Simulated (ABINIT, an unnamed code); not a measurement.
**GeS (Pnma): G0W0 on several meshes in ABINIT**

Wanted: mesh dependence and cost of G0W0 for GeS (Pnma).

Main program and level: ABINIT 10.8.3; PBE and many-body steps on it, plane waves.

## 1. The starting structure

It takes space group Pnma (No. 62, orthorhombic). The conventional cell has a = 10.481 Å, b = 3.646 Å, c = 4.299 Å, α = 90.00°, β = 90.00°, γ = 90.00°. Ge has 3 S at 2.44 to 2.45 Å nearest. S has 3 Ge at 2.44 to 2.45 Å nearest. Farther neighbours and most contacts between anions are not listed.

The cell and positions come from the Crystallography Open Database and are kept as given unless a step says otherwise.

## 2. Empty states on the mesh, 1×4×4 mesh, 211 bands

This step: ABINIT 10.8.3; DFT, PBE, plane waves, norm-conserving pseudopotentials.

The sums over transitions need many empty states on a uniform mesh; this step solves for them.

Input file run.abi:

```
acell 3*1.0 Angstrom
rprim 
  10.481000000000 0.000000000000 0.000000000000
  0.000000000000 3.646000000000 0.000000000000
  0.000000000000 0.000000000000 4.299000000000
ntypat 2
znucl 32 16
natom 8
typat 1 1 1 1 2 2 2 2
xred 
  0.122100000000 0.250000000000 0.127700000000
  0.377900000000 0.750000000000 0.627700000000
  0.622100000000 0.250000000000 0.372300000000
  0.877900000000 0.750000000000 0.872300000000
  0.849500000000 0.250000000000 0.502300000000
  0.650500000000 0.750000000000 0.002300000000
  0.349500000000 0.250000000000 0.997700000000
  0.150500000000 0.750000000000 0.497700000000
pp_dirpath "pseudos"
pseudos "Ge.upf, S.upf"
ecut 56
ngkpt 1 4 4
nshiftk 1
shiftk 0 0 0
kptopt 1
chksymbreak 0
iscf -2
irdden 1
istwfk *1
nband 211
nbdbuf 18
tolwfr 1e-09
nstep 60
prtvol 0
indata_prefix "in"
outdata_prefix "out"
tmpdata_prefix "tmp"
```

The run is started by

```
OMP_NUM_THREADS=1 mpirun -n 8 abinit run.abi > log
```

Numbers of over 12 decimals in the logs are rounded to 6 here.

The log of the run:

```text
.Version 10.8.3 of ABINIT. v10.8.2 released Aug 2026.

 Symmetries : space group Pn m a (# 62); Bravais oP (primitive ortho.)
[... echo of the input left out ...]
== DATASET  1 ==================================================================
-   mpi_nproc: 8, omp_nthreads: 1 (-1 if OMP is not activated)
-    --> not optimal distribution: autoparal keyword recommended in input file <--

--- !DatasetInfo
iteration_state: {dtset: 1, }
dimensions: {natom: 8, nkpt: 9, mband: 211, nsppol: 1, nspinor: 1, nspden: 1, mpw: 22228, }
cutoff_energies: {ecut:  56.0, pawecutdg:  -1.0, }
[...]
1.79428    1.79914    1.79979    1.80036    1.80440    1.82076    1.82263    1.82327
   1.84029    1.84566    1.84685    1.87044    1.87096    1.87212    1.87881    1.89247
   1.89590    1.89982    1.90714
 prteigrs : prtvol=0 or 1, do not print more k-points.

== END DATASET(S) ==============================================================
================================================================================

 -outvars: echo values of variables after computation  --------
            nband         211
             nkpt           9
          spgroup          62
 [... the other variables as echoed above ...]

 Calculation completed.
```

The job ended after 5 min (8 MPI ranks of AMD EPYC 9R45, shared host; peak memory 1.6 GiB).

This step gave:

```
gap                                                           : 1.130 eV
k of the valence top                                          : 0, 0, 0
k of the conduction bottom                                    : 0, 0, 0
least direct gap                                              : 1.130 eV
k points computed                                             : 9
lowest point of the top converged band, above the valence top : 42.83 eV
```

On this mesh the gap is 1.130 eV.

The density comes from a self-consistent run that is not shown.

## 3. Screening, 1×4×4 mesh, 111 bands, screening to 114.3 eV

The RPA dielectric matrix is built and inverted for each q.

This step: RPA screening on PBE, plane waves, norm-conserving pseudopotentials.

run.abi, as its differences from that of step 2:

```diff
@@ -26,10 +26,11 @@
 chksymbreak 0
-iscf -2
-irdden 1
 istwfk *1
-nband 211
-nbdbuf 18
-tolwfr 1e-09
-nstep 60
-prtvol 0
+occopt 1
+irdwfk 1
+optdriver 3
+nband 111
+ecuteps 4.2
+inclvkb 2
+awtr 1
+symchi 1
 indata_prefix "in"
```

The log of the run:

```text
.Version 10.8.3 of ABINIT. v10.8.2 released Aug 2026.

 Symmetries : space group Pn m a (# 62); Bravais oP (primitive ortho.)
[... echo of the input left out ...]
== DATASET  1 ==================================================================
-   mpi_nproc: 8, omp_nthreads: 1 (-1 if OMP is not activated)

--- !DatasetInfo
iteration_state: {dtset: 1, }
dimensions: {natom: 8, nkpt: 9, mband: 111, nsppol: 1, nspinor: 1, nspden: 1, mpw: 22228, }
cutoff_energies: {ecut:  56.0, pawecutdg:  -1.0, }
electrons: {nelect:   1.12000000E+02, charge:   0.00000000E+00, occopt:   1.00000000E+00, tsmear:   1.00000000E-02, }

 SCREENING: Calculation of the susceptibility and dielectric matrices

 Based on a program developped by R.W. Godby, V. Olevano, G. Onida, and L. Reining.
 Incorporated in ABINIT by V. Olevano, G.-M. Rignanese, and M. Torrent.
.Using double precision arithmetic ; gwpc =  8

[... cell and pseudopotentials left out ...]
--------------------------------------------------------------------------------

 ==== K-mesh for the wavefunctions ====
 Number of points in the irreducible wedge :     9
[... list of points left out ...]
 Together with  8 symmetry operations and time-reversal symmetry
 yields    16 points in the full Brillouin Zone.

 ==== Q-mesh for the screening function ====
 Number of points in the irreducible wedge :     9
[... list of points left out ...]
 Together with  8 symmetry operations and time-reversal symmetry
 yields    16 points in the full Brillouin Zone.

 setmesh: FFT mesh size selected  =    90x   30x   36
          total number of points  =        97200

 vcoul_init : cutoff-mode = AUXILIARY_FUNCTION
 q-points for optical limit:   1
     1)      0.000010    0.000020    0.000030

- screening: taking advantage of time-reversal symmetry
- Maximum band index for partially occupied states nbvw = 56
- Remaining bands to be divided among processors   nbcw = 55
- Number of bands treated by each node ~6

 Number of electrons calculated from density =  112.0000; Expected =  112.0000
 average of density, n =  0.101026
 r_s =    1.3320
 omega_plasma =   30.6601 [eV]

 calculating chi0 at frequencies [eV] :
  1    0.000000E+00    0.000000E+00
  2    0.000000E+00    3.066005E+01

--------------------------------------------------------------------------------
  q-point number  1        q = ( 0.000000, 0.000000, 0.000000) [r.l.u.]
--------------------------------------------------------------------------------
[... chi0 elements left out ...]
 For q-point:  0.000010 0.000020 0.000030
  dielectric constant =  11.7602
  dielectric constant without local fields =  13.6592

  Average fulfillment of the sum rule on Im[epsilon] for q-point    1 :     24.95  [%]
[... wings left out ...]
  q-point number  2        q = ( 0.000000, 0.250000, 0.000000) [r.l.u.]
--------------------------------------------------------------------------------
[... chi0 elements left out ...]
  Average fulfillment of the sum rule on Im[epsilon] for q-point    2 :     27.11  [%]

 [... 7 further q-points ...]
```

Elapsed: 69 s, on 8 MPI ranks; peak memory 10 GiB.

This step gave:

```
ε∞ with local fields, on this mesh, along the program's q direction : 11.76
the same without local fields                                       : 13.66
plasma frequency                                                    : 30.66 eV
plane waves in the screening matrix                                 : 455
```

Local fields lower ε∞ by 14 %. On a Γ-centred mesh this coarse the value itself is usually too large, while a short band sum pulls it down.

## 4. 1×4×4

The self-energy is evaluated for the states that the input lists, and the levels follow from it, in one-shot runs by the linearised quasiparticle equation.

This step: G0W0 on PBE, plane waves, norm-conserving pseudopotentials.

run.abi, as its differences from that of step 3:

```diff
@@ -29,8 +29,15 @@
 irdwfk 1
-optdriver 3
+optdriver 4
 nband 111
+gwcalctyp 0
+ecutsigx 56
+symsigma 1
+nkptgw 1
+kptgw 
+  0.0000000000 0.0000000000 0.0000000000
+bdgw 
+  55 58
 ecuteps 4.2
-inclvkb 2
-awtr 1
-symchi 1
+irdscr 1
+ppmodel 1
 indata_prefix "in"
```

The log of the run:

```text
.Version 10.8.3 of ABINIT. v10.8.2 released Aug 2026.

 Symmetries : space group Pn m a (# 62); Bravais oP (primitive ortho.)
[... echo of the input left out ...]
== DATASET  1 ==================================================================
-   mpi_nproc: 8, omp_nthreads: 1 (-1 if OMP is not activated)

--- !DatasetInfo
iteration_state: {dtset: 1, }
dimensions: {natom: 8, nkpt: 9, mband: 111, nsppol: 1, nspinor: 1, nspden: 1, mpw: 22228, }
cutoff_energies: {ecut:  56.0, pawecutdg:  -1.0, }
electrons: {nelect:   1.12000000E+02, charge:   0.00000000E+00, occopt:   1.00000000E+00, tsmear:   1.00000000E-02, }

 SIGMA: Calculation of the GW corrections

 Based on a program developped by R.W. Godby, V. Olevano, G. Onida, and L. Reining.
 Incorporated in ABINIT by V. Olevano, G.-M. Rignanese, and M. Torrent.
.Using double precision arithmetic ; gwpc =  8

[... cell and pseudopotentials left out ...]
--------------------------------------------------------------------------------

 ==== K-mesh for the wavefunctions ====
 Number of points in the irreducible wedge :     9
[... list of points left out ...]
 Together with  8 symmetry operations and time-reversal symmetry
 yields    16 points in the full Brillouin Zone.

 ==== Q-mesh for screening function ====
 Number of points in the irreducible wedge :     9
[... list of points left out ...]
 Together with  8 symmetry operations and time-reversal symmetry
 yields    16 points in the full Brillouin Zone.

 vcoul_init : cutoff-mode = AUXILIARY_FUNCTION
 q-points for optical limit:   1
     1)      0.000010    0.000020    0.000030
 setmesh: FFT mesh size selected  =   144x   50x   60
          total number of points  =       432000

 Number of electrons calculated from density =  112.0000; Expected =  112.0000
 average of density, n =  0.101026
 r_s =    1.3320
 omega_plasma =   30.6601 [eV]

 === KS Band Gaps ===
  >>>> For spin  1
   Minimum direct gap =   1.1304 [eV], located at k-point      :   0.0000  0.0000  0.0000
   Fundamental gap    =   1.1304 [eV], Top of valence bands at :   0.0000  0.0000  0.0000
                                       Bottom of conduction at :   0.0000  0.0000  0.0000
 SIGMA fundamental parameters:
 PLASMON POLE MODEL  1
 number of plane-waves for SigmaX                22179
 number of plane-waves for SigmaC and W            455
 number of plane-waves for wavefunctions         22179
 number of bands                                   111
 number of independent spin polarizations            1
 number of spinorial components                      1
 number of k-points in IBZ                           9
 number of q-points in IBZ                           9
 number of symmetry operations                       8
 number of k-points in BZ                           16
 number of q-points in BZ                           16
 number of frequencies for dSigma/dE                 9
 frequency step for dSigma/dE [eV]                0.25
 number of omega for Sigma on real axis              0
 max omega for Sigma on real axis  [eV]           0.00
 zcut for avoiding poles [eV]                     0.10

 EPSILON^-1 parameters (SCR file):
 dimension of the eps^-1 matrix on file            455
 dimension of the eps^-1 matrix used               455
 number of plane-waves for wavefunctions         22179
 number of bands                                   111
 number of q-points in IBZ                           9
 number of frequencies                               2
 number of real frequencies                          1
 number of imag frequencies                          1

 matrix elements of self-energy operator (all in [eV])

 Perturbative Calculation

--- !SelfEnergy_ee
iteration_state: {dtset: 1, }
kpoint     : [   0.000,    0.000,    0.000, ]
spin       : 1
KS_gap     :    1.130
QP_gap     :    1.708
Delta_QP_KS:    0.577
data: !SigmaeeData |
     Band     E0 <VxcDFT>   SigX SigC(E0)      Z dSigC/dE  Sig(E)    E-E0       E
       55   4.585 -12.822 -15.084   2.484   0.776  -0.289 -12.650   0.173   4.758
       56   5.425 -13.493 -15.301   2.211   0.778  -0.285 -13.179   0.314   5.739
       57   6.555 -11.378  -7.293  -2.968   0.798  -0.253 -10.487   0.891   7.447
       58   8.006 -11.106  -6.967  -3.029   0.800  -0.250 -10.218   0.888   8.894

== END DATASET(S) ==============================================================
================================================================================

 -outvars: echo values of variables after computation  --------
           etotal      0.0000000000E+00
            nband         111
             nkpt           9
          spgroup          62
 [... the other variables as echoed above ...]

 Calculation completed.
```

It took 8.2 s on 8 MPI ranks; peak memory 4 GiB.

This step gave:

```yaml
g0w0_gap_on_the_points_computed: 1.708 eV
starting_gap_on_the_mesh: 1.130 eV
k_of_the_valence_top: 0, 0, 0
k_of_the_conduction_bottom: 0, 0, 0
z_at_the_valence_top: 0.778
z_at_the_conduction_bottom: 0.798
least_direct_g0w0_gap_on_the_computed_points: 1.708 eV
```

The gap on the mesh goes from 1.13 eV to 1.71 eV, a correction of +0.58 eV.

## 5. Empty states on the mesh, 1×2×2 mesh, 121 bands

This step: DFT, PBE, plane waves, norm-conserving pseudopotentials.

run.abi, as its differences from that of step 4:

```diff
@@ -21,3 +21,3 @@
 ecut 56
-ngkpt 1 4 4
+ngkpt 1 2 2
 nshiftk 1
@@ -26,18 +26,10 @@
 chksymbreak 0
+iscf -2
+irdden 1
 istwfk *1
-occopt 1
-irdwfk 1
-optdriver 4
-nband 111
-gwcalctyp 0
-ecutsigx 56
-symsigma 1
-nkptgw 1
-kptgw 
-  0.0000000000 0.0000000000 0.0000000000
-bdgw 
-  55 58
-ecuteps 4.2
-irdscr 1
-ppmodel 1
+nband 121
+nbdbuf 10
+tolwfr 1e-09
+nstep 60
+prtvol 0
 indata_prefix "in"
```

The run is started by

```
OMP_NUM_THREADS=2 mpirun -n 4 abinit run.abi > log
```

The log of the run:

```text
.Version 10.8.3 of ABINIT. v10.8.2 released Aug 2026.

 Symmetries : space group Pn m a (# 62); Bravais oP (primitive ortho.)
[... echo of the input left out ...]
== DATASET  1 ==================================================================
-   mpi_nproc: 4, omp_nthreads: 2 (-1 if OMP is not activated)

--- !DatasetInfo
iteration_state: {dtset: 1, }
dimensions: {natom: 8, nkpt: 4, mband: 121, nsppol: 1, nspinor: 1, nspden: 1, mpw: 22228, }
cutoff_energies: {ecut:  56.0, pawecutdg:  -1.0, }
[...]
0.93557    0.94456    0.95287    0.97536    0.99115    0.99218    1.00985    1.01336
   1.02326    1.02892    1.03743    1.04950    1.05323    1.07836    1.10152    1.10734
   1.13166
 prteigrs : prtvol=0 or 1, do not print more k-points.

== END DATASET(S) ==============================================================
================================================================================

 -outvars: echo values of variables after computation  --------
            nband         121
             nkpt           4
          spgroup          62
 [... the other variables as echoed above ...]

 Calculation completed.
```

The job ended after 46 s (4 MPI ranks; peak memory 0.7 GiB).

Numbers from this step:

* gap: 1.130 eV
* k of the valence top: 0, 0, 0
* k of the conduction bottom: 0, 0, 0
* least direct gap: 1.130 eV
* k points computed: 4
* lowest point of the top converged band, above the valence top: 21.32 eV

On this mesh the gap is 1.130 eV.

## 6. Screening, 1×2×2 mesh, 111 bands, screening to 114.3 eV

This step: RPA screening on PBE, plane waves, norm-conserving pseudopotentials.

run.abi, as its differences from that of step 5:

```diff
@@ -26,10 +26,11 @@
 chksymbreak 0
-iscf -2
-irdden 1
 istwfk *1
-nband 121
-nbdbuf 10
-tolwfr 1e-09
-nstep 60
-prtvol 0
+occopt 1
+irdwfk 1
+optdriver 3
+nband 111
+ecuteps 4.2
+inclvkb 2
+awtr 1
+symchi 1
 indata_prefix "in"
```

The run is started by

```
OMP_NUM_THREADS=1 mpirun -n 8 abinit run.abi > log
```

The log of the run:

```text
.Version 10.8.3 of ABINIT. v10.8.2 released Aug 2026.

 Symmetries : space group Pn m a (# 62); Bravais oP (primitive ortho.)
[... echo of the input left out ...]
== DATASET  1 ==================================================================
-   mpi_nproc: 8, omp_nthreads: 1 (-1 if OMP is not activated)

--- !DatasetInfo
iteration_state: {dtset: 1, }
dimensions: {natom: 8, nkpt: 4, mband: 111, nsppol: 1, nspinor: 1, nspden: 1, mpw: 22228, }
cutoff_energies: {ecut:  56.0, pawecutdg:  -1.0, }
electrons: {nelect:   1.12000000E+02, charge:   0.00000000E+00, occopt:   1.00000000E+00, tsmear:   1.00000000E-02, }

 SCREENING: Calculation of the susceptibility and dielectric matrices

 Based on a program developped by R.W. Godby, V. Olevano, G. Onida, and L. Reining.
 Incorporated in ABINIT by V. Olevano, G.-M. Rignanese, and M. Torrent.
.Using double precision arithmetic ; gwpc =  8

[... cell and pseudopotentials left out ...]
--------------------------------------------------------------------------------

 ==== K-mesh for the wavefunctions ====
 Number of points in the irreducible wedge :     4
[... list of points left out ...]
 Together with  8 symmetry operations and time-reversal symmetry
 yields     4 points in the full Brillouin Zone.

 ==== Q-mesh for the screening function ====
 Number of points in the irreducible wedge :     4
[... list of points left out ...]
 Together with  8 symmetry operations and time-reversal symmetry
 yields     4 points in the full Brillouin Zone.

 setmesh: FFT mesh size selected  =    90x   30x   36
          total number of points  =        97200

 vcoul_init : cutoff-mode = AUXILIARY_FUNCTION
 q-points for optical limit:   1
     1)      0.000010    0.000020    0.000030

- screening: taking advantage of time-reversal symmetry
- Maximum band index for partially occupied states nbvw = 56
- Remaining bands to be divided among processors   nbcw = 55
- Number of bands treated by each node ~6

 Number of electrons calculated from density =  112.0000; Expected =  112.0000
 average of density, n =  0.101026
 r_s =    1.3320
 omega_plasma =   30.6601 [eV]

 calculating chi0 at frequencies [eV] :
  1    0.000000E+00    0.000000E+00
  2    0.000000E+00    3.066005E+01

--------------------------------------------------------------------------------
  q-point number  1        q = ( 0.000000, 0.000000, 0.000000) [r.l.u.]
--------------------------------------------------------------------------------
[... chi0 elements left out ...]
 For q-point:  0.000010 0.000020 0.000030
  dielectric constant =  12.8079
  dielectric constant without local fields =  15.0008

  Average fulfillment of the sum rule on Im[epsilon] for q-point    1 :     25.02  [%]
[... wings left out ...]
  q-point number  2        q = ( 0.000000, 0.500000, 0.000000) [r.l.u.]
--------------------------------------------------------------------------------
[... chi0 elements left out ...]
  Average fulfillment of the sum rule on Im[epsilon] for q-point    2 :     24.13  [%]

 [... 2 further q-points ...]
```

Elapsed: 25 s, on 8 MPI ranks; peak memory 5.8 GiB.

This step gave:

```yaml
eps_infinity_with_local_fields_on_this_mesh_along_the_program_s_q_direction: 12.81
the_same_without_local_fields: 15.00
plasma_frequency: 30.66 eV
plane_waves_in_the_screening_matrix: 455
```

[end of part 1 of 2]

[Paths, hosts, dates, memory and timing lines, banners, echoed tables and standing remarks are left out of the program output.]

[Logs are printed without paths, hosts, clocks, repeated set-up lines and the standing remarks that a program may print on its own settings, such as how far it seeks lower states.]

[Runs of the session that timed out or met a known fault of the program may be left out.]

[Hosts, paths, dates, database ids (printed as entryN), source tags and the programs' standing remarks are cut or masked in the printed files.]

[G0W0 gaps are taken among the corrected bands and points alone; a level outside them can change the order at an edge.]

[Where the unnamed code stands beside ABINIT at settings called matched, ABINIT's density can come from a denser mesh and the files from another edition; pairs whose starting gaps differed by over 0.03 eV were left out, so agreement reads better than it is.]
